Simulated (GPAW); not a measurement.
**Quasiparticle gap of BP (P6_3mc) in GPAW**

Aim: the G0W0 gap of BP (P6_3mc) on LDA, step by step.

Main program and level: GPAW 26.7.0; LDA and many-body steps on it, plane waves.

Most raw output is cut from this account.

### 1. The starting structure

The structure is hexagonal, space group P6_3mc (No. 186). Conventional cell: a = 3.188 Å, b = 3.188 Å, c = 5.290 Å, α = 90.00°, β = 90.00°, γ = 120.00°. Nearest to B lie 4 P at 1.96 to 1.98 Å. Nearest to P lie 4 B at 1.96 to 1.98 Å. Farther neighbours are not listed.

The cell and positions are those that the Materials Project relaxed with its own functionals (PBE, PBE+U or r2SCAN), kept fixed. This is not the form that BP usually takes at ambient conditions.

### 2. Ground state

This step: GPAW 26.7.0; DFT, LDA, plane waves, PAW.

The ground-state density comes first.

Input file run.py:

```python
import json
import numpy as np
from gpaw.mpi import world
from ase import Atoms
from gpaw import GPAW, PW, FermiDirac

atoms = Atoms(['B', 'B', 'P', 'P'],
    cell=[[3.1883156361, 0.0000000000, 0.0000000000],
      [-1.5941578181, 2.7611623362, 0.0000000000],
      [0.0000000000, 0.0000000000, 5.2900735300]],
    scaled_positions=[[0.6666666667, 0.3333333333, 0.5004073400],
      [0.3333333333, 0.6666666667, 0.0004073400],
      [0.6666666667, 0.3333333333, 0.8745926600],
      [0.3333333333, 0.6666666667, 0.3745926600]],
    pbc=(True, True, True))
calc = GPAW(mode=PW(600),
    xc='LDA',
    kpts={'size': (9, 9, 4), 'gamma': True},
    occupations=FermiDirac(0.001),
    nbands=-8,
    convergence={'density': 1e-6, 'bands': -3},
    maxiter=100,
    txt='gs.txt')
atoms.calc = calc
res = {'energy': atoms.get_potential_energy()}
kpts = calc.get_ibz_k_points()
res['kpts'] = kpts
res['eigenvalues'] = [calc.get_eigenvalues(kpt=k) for k in range(len(kpts))]
res['n_electrons'] = calc.get_number_of_electrons()
calc.write('gs.gpw')

if world.rank == 0:
    with open('result.json', 'w') as f:
        json.dump(res, f, default=lambda x: x.tolist())
```

Command:

```
$ mpirun -n 4 gpaw python run.py
```

The job ended after 7.1 s (4 MPI ranks of Arm Neoverse V1, shared host; peak memory 0.64 GiB; 28 s of CPU time).

This step gave:

| Property | Result |
| --- | --- |
| total energy | -28.68 eV |
| gap | 0.9095 eV |
| k of the valence top | 0, 0, 0 |
| k of the conduction bottom | 0.3333, 0.3333, 0 |
| least direct gap | 2.720 eV |

The gap is indirect, with the least direct gap 1.81 eV higher.

### 3. Bands along the symmetry lines

Levels along a band path, at the cheap level, show where the edges lie and whether the meshes to come will hold them.

Input file run.py:

```python
import json
import numpy as np
from gpaw.mpi import world
from gpaw import GPAW

path = [[0.000000, 0.000000, 0.000000],
    [0.062500, 0.000000, 0.000000],
    [0.125000, 0.000000, 0.000000],
    [0.187500, 0.000000, 0.000000],
    [0.250000, 0.000000, 0.000000],
    [0.312500, 0.000000, 0.000000],
    [0.375000, 0.000000, 0.000000],
    [0.437500, 0.000000, 0.000000],
    [0.500000, 0.000000, 0.000000],
    [0.479167, 0.041667, 0.000000],
    [0.458333, 0.083333, 0.000000],
    [0.437500, 0.125000, 0.000000],
    [0.416667, 0.166667, 0.000000],
    [0.395833, 0.208333, 0.000000],
    [0.375000, 0.250000, 0.000000],
    [0.354167, 0.291667, 0.000000],
    [0.333333, 0.333333, 0.000000],
    [0.291667, 0.291667, 0.000000],
    [0.250000, 0.250000, 0.000000],
    [0.208333, 0.208333, 0.000000],
    [0.166667, 0.166667, 0.000000],
    [0.125000, 0.125000, 0.000000],
    [0.083333, 0.083333, 0.000000],
    [0.041667, 0.041667, 0.000000],
    [0.000000, 0.000000, 0.000000],
    [0.000000, 0.000000, 0.062500],
    [0.000000, 0.000000, 0.125000],
    [0.000000, 0.000000, 0.187500],
    [0.000000, 0.000000, 0.250000],
    [0.000000, 0.000000, 0.312500],
    [0.000000, 0.000000, 0.375000],
    [0.000000, 0.000000, 0.437500],
    [0.000000, 0.000000, 0.500000],
    [0.062500, 0.000000, 0.500000],
    [0.125000, 0.000000, 0.500000],
    [0.187500, 0.000000, 0.500000],
    [0.250000, 0.000000, 0.500000],
    [0.312500, 0.000000, 0.500000],
    [0.375000, 0.000000, 0.500000],
    [0.437500, 0.000000, 0.500000],
    [0.500000, 0.000000, 0.500000],
    [0.479167, 0.041667, 0.500000],
    [0.458333, 0.083333, 0.500000],
    [0.437500, 0.125000, 0.500000],
    [0.416667, 0.166667, 0.500000],
    [0.395833, 0.208333, 0.500000],
    [0.375000, 0.250000, 0.500000],
    [0.354167, 0.291667, 0.500000],
    [0.333333, 0.333333, 0.500000],
    [0.291667, 0.291667, 0.500000],
    [0.250000, 0.250000, 0.500000],
    [0.208333, 0.208333, 0.500000],
    [0.166667, 0.166667, 0.500000],
    [0.125000, 0.125000, 0.500000],
    [0.083333, 0.083333, 0.500000],
    [0.041667, 0.041667, 0.500000],
    [0.000000, 0.000000, 0.500000],
    [0.500000, 0.000000, 0.500000],
    [0.500000, 0.000000, 0.437500],
    [0.500000, 0.000000, 0.375000],
    [0.500000, 0.000000, 0.312500],
    [0.500000, 0.000000, 0.250000],
    [0.500000, 0.000000, 0.187500],
    [0.500000, 0.000000, 0.125000],
    [0.500000, 0.000000, 0.062500],
    [0.500000, -0.000000, 0.000000],
    [0.333333, 0.333333, 0.500000],
    [0.333333, 0.333333, 0.437500],
    [0.333333, 0.333333, 0.375000],
    [0.333333, 0.333333, 0.312500],
    [0.333333, 0.333333, 0.250000],
    [0.333333, 0.333333, 0.187500],
    [0.333333, 0.333333, 0.125000],
    [0.333333, 0.333333, 0.062500],
    [0.333333, 0.333333, 0.000000]]
calc = GPAW('gs.gpw').fixed_density(kpts=path,
    symmetry='off',
    nbands=18,
    convergence={'bands': 14},
    txt='bands.txt')
res = {}
kpts = calc.get_ibz_k_points()
res['kpts'] = kpts
res['eigenvalues'] = [calc.get_eigenvalues(kpt=k) for k in range(len(kpts))]
res['n_electrons'] = calc.get_number_of_electrons()

if world.rank == 0:
    with open('result.json', 'w') as f:
        json.dump(res, f, default=lambda x: x.tolist())
```

Command:

```
$ mpirun -n 4 gpaw python run.py
```

The job ended after 9.8 s (4 MPI ranks; peak memory 0.71 GiB; 39 s of CPU time).

This step gave:

```yaml
gap: 0.9095 eV
k_of_the_valence_top: 0, 0, 0
k_of_the_conduction_bottom: 0.3333, 0.3333, 0
least_direct_gap: 2.720 eV
```

The gap is 0.910 eV, as in the run before at this level.

The electronic bands at the labelled points (eV, zero at the top of the highest filled band; v1 is the highest filled band, c1 the lowest empty one):

| point | v4 | v3 | v2 | v1 | c1 | c2 | c3 | c4 |
| --- | --- | --- | --- | --- | --- | --- | --- | --- |
| Γ | -2.11 | -0.44 | 0.00 | 0.00 | 2.72 | 2.72 | 3.17 | 3.21 |
| halfway | -3.52 | -3.48 | -1.87 | -1.25 | 1.87 | 3.97 | 4.35 | 5.23 |
| M | -6.41 | -4.35 | -4.26 | -2.06 | 1.12 | 3.69 | 4.43 | 4.65 |
| halfway | -6.45 | -5.60 | -4.35 | -3.51 | 1.89 | 3.55 | 5.98 | 6.71 |
| K | -7.30 | -5.03 | -5.03 | -4.82 | 0.91 | 7.27 | 7.27 | 7.57 |
| halfway | -4.80 | -3.82 | -2.25 | -2.10 | 3.05 | 3.73 | 4.52 | 5.25 |
| Γ | -2.11 | -0.44 | 0.00 | 0.00 | 2.72 | 2.72 | 3.17 | 3.21 |
| halfway | -1.89 | -1.89 | -0.47 | -0.47 | 3.17 | 3.17 | 3.35 | 3.73 |
| A | -1.28 | -1.28 | -1.28 | -1.28 | 3.67 | 3.67 | 4.12 | 4.12 |
| halfway | -4.05 | -4.05 | -2.60 | -2.60 | 2.58 | 2.58 | 5.23 | 5.23 |
| L | -3.44 | -3.44 | -3.32 | -3.32 | 2.11 | 2.11 | 2.65 | 2.65 |
| halfway | -5.18 | -5.18 | -3.02 | -3.02 | 2.81 | 2.81 | 4.34 | 4.34 |
| H | -6.51 | -6.51 | -2.85 | -2.85 | 3.12 | 3.12 | 4.77 | 4.77 |
| halfway | -3.98 | -3.98 | -3.63 | -3.63 | 3.77 | 3.77 | 4.96 | 4.96 |
| A | -1.28 | -1.28 | -1.28 | -1.28 | 3.67 | 3.67 | 4.12 | 4.12 |
| jump to L | -3.44 | -3.44 | -3.32 | -3.32 | 2.11 | 2.11 | 2.65 | 2.65 |
| halfway | -5.13 | -4.11 | -3.36 | -2.56 | 1.39 | 2.54 | 3.56 | 5.18 |
| M | -6.41 | -4.35 | -4.26 | -2.06 | 1.12 | 3.69 | 4.43 | 4.65 |
| jump to H | -6.51 | -6.51 | -2.85 | -2.85 | 3.12 | 3.12 | 4.77 | 4.77 |
| halfway | -7.27 | -5.45 | -3.90 | -3.90 | 2.11 | 4.71 | 4.71 | 7.21 |
| K | -7.30 | -5.03 | -5.03 | -4.82 | 0.91 | 7.27 | 7.27 | 7.57 |

### 4. Empty states on the mesh, 3×3×2 mesh, 309 bands

The sums over transitions need many empty states on a uniform mesh; this step solves for them.

Input file run.py:

```python
import json
import numpy as np
from gpaw.mpi import world
from gpaw import GPAW

calc = GPAW('gs.gpw').fixed_density(kpts={'size': (3, 3, 2), 'gamma': True},
    parallel={'domain': 1, 'band': 1},
    txt='nscf.txt')
calc.diagonalize_full_hamiltonian(nbands=309)
calc.write('full.gpw', mode='all')
res = {}
kpts = calc.get_ibz_k_points()
res['kpts'] = kpts
res['eigenvalues'] = [calc.get_eigenvalues(kpt=k) for k in range(len(kpts))]
res['n_electrons'] = calc.get_number_of_electrons()

if world.rank == 0:
    with open('result.json', 'w') as f:
        json.dump(res, f, default=lambda x: x.tolist())
```

Command:

```
$ mpirun -n 4 gpaw python run.py
```

Wall time 12 s (4 MPI ranks); peak memory 1.3 GiB; 50 s of CPU time.

Numbers from this step:

```
gap                                                           : 0.9095 eV
k of the valence top                                          : 0, 0, 0
k of the conduction bottom                                    : 0.3333, 0.3333, 0
least direct gap                                              : 2.720 eV
k points computed                                             : 6
lowest point of the top converged band, above the valence top : 182.9529 eV
```

On this mesh the gap is 0.910 eV.

### 5. Screening and self-energy, 3×3×2 mesh, 139 bands, screening to 120 eV

Now the one-shot GW correction: screening in the RPA, then the self-energy of the levels asked for.

This step: G0W0 on LDA, plane waves, PAW.

Input file run.py:

```python
import json
import numpy as np
from gpaw.mpi import world
from gpaw.response.g0w0 import G0W0

gw = G0W0('full.gpw',
    filename='gw',
    kpts=[0, 4],
    bands=(6, 10),
    ecut=120,
    nbands=139,
    integrate_gamma='WS',
    ppa=True)
gw.calculate()
res = {mode: {k: v for k, v in r.items() if k != 'sigma_eskwn'}
       for mode, r in gw.all_results.items()}

if world.rank == 0:
    with open('result.json', 'w') as f:
        json.dump(res, f, default=lambda x: x.tolist())
```

Command:

```
$ mpirun -n 4 gpaw python run.py
```

Wall time 12 s (4 MPI ranks); peak memory 1 GiB; 48 s of CPU time.

This step gave:

```
G0W0 gap on the points computed              : 1.551 eV
least direct G0W0 gap on the computed points : 3.590 eV
Z at the valence top                         : 0.7954
Z at the conduction bottom                   : 0.8155
starting gap on the mesh                     : 0.9095 eV
k of the valence top                         : 0, 0, 0
k of the conduction bottom                   : 0.3333, 0.3333, 0
```

The gap on the mesh goes from 0.91 eV to 1.55 eV, a correction of +0.64 eV.

Limits: finite bands, cutoff and mesh; coarse k mesh. v1 is the top filled band, c1 the lowest empty one. The levels before and after the correction (eV, zero at the valence-band top of each column):

|  | conduction bottom | valence top |
| --- | --- | --- |
| Kohn-Sham | 0.91 | 0.00 |
| G0W0 | 1.55 | 0.00 |

|  | level | energy (eV) |
| --- | --- | --- |
| Kohn-Sham | Γ v2-v1 | 0.000 |
| Kohn-Sham | Γ c1-c2 | 2.720 |
| Kohn-Sham | (0.333 0.333 0) v2 | -5.027 |
| Kohn-Sham | (0.333 0.333 0) v1 | -4.818 |
| Kohn-Sham | (0.333 0.333 0) c1 | 0.910 |
| Kohn-Sham | (0.333 0.333 0) c2 | 7.273 |
| G0W0 | Γ v2-v1 | 0.000 |
| G0W0 | Γ c1-c2 | 3.590 |
| G0W0 | (0.333 0.333 0) v2 | -5.219 |
| G0W0 | (0.333 0.333 0) v1 | -5.027 |
| G0W0 | (0.333 0.333 0) c1 | 1.551 |
| G0W0 | (0.333 0.333 0) c2 | 8.340 |

### 6. Where the time went

Times are wall times on 4 MPI ranks of Arm Neoverse V1, shared host, good to a factor of about two.

| step | time | share | memory (GiB) |
| --- | --- | --- | --- |
| ground state | 7.1 s | 17 % | 0.64 |
| bands along the symmetry lines | 9.8 s | 24 % | 0.71 |
| empty states on the mesh | 12 s | 30 % | 1.3 |
| screening and self-energy | 12 s | 29 % | 1.0 |

### 7. Summary of results

| Item | Value |
| --- | --- |
| LDA gap | 0.91 eV, indirect |
| G0W0 gap on the mesh | 1.55 eV |
| GW settings | 3×3×2 mesh, 139 bands, screening to 120 eV, Godby-Needs plasmon pole |
| known limits | not at the basis limit; coarse k mesh |

What this shows: G0W0 moves the gap on the mesh from 0.91 eV to 1.55 eV (+0.64 eV), with Z of 0.80 and 0.82 at the edges. Only 2 of the mesh's irreducible points were corrected, so a valley elsewhere could overtake. Bands and cutoff are finite, so the gap is not at the basis limit. The miss can reach some tenths of an eV and take either sign; the mesh is an error of its own. These stock PAW sets were not made for GW. In the G0W0 run levels were corrected at 2 k points alone, so a gap called «on the mesh» is the least over those, and an edge elsewhere would be missed. The 3×3×2 mesh is coarse for this cell, which bears on the long-range parts of exchange and screening.

[Paths, hosts, dates, memory and timing lines, banners, echoed tables and standing remarks are left out of the program output.]

[Logs are printed without paths, hosts, clocks, repeated set-up lines and the standing remarks that a program may print on its own settings, such as how far it seeks lower states.]

[Runs of the session that timed out or met a known fault of the program may be left out.]

[Hosts, paths, dates, database ids (printed as entryN), source tags and the programs' standing remarks are cut or masked in the printed files.]
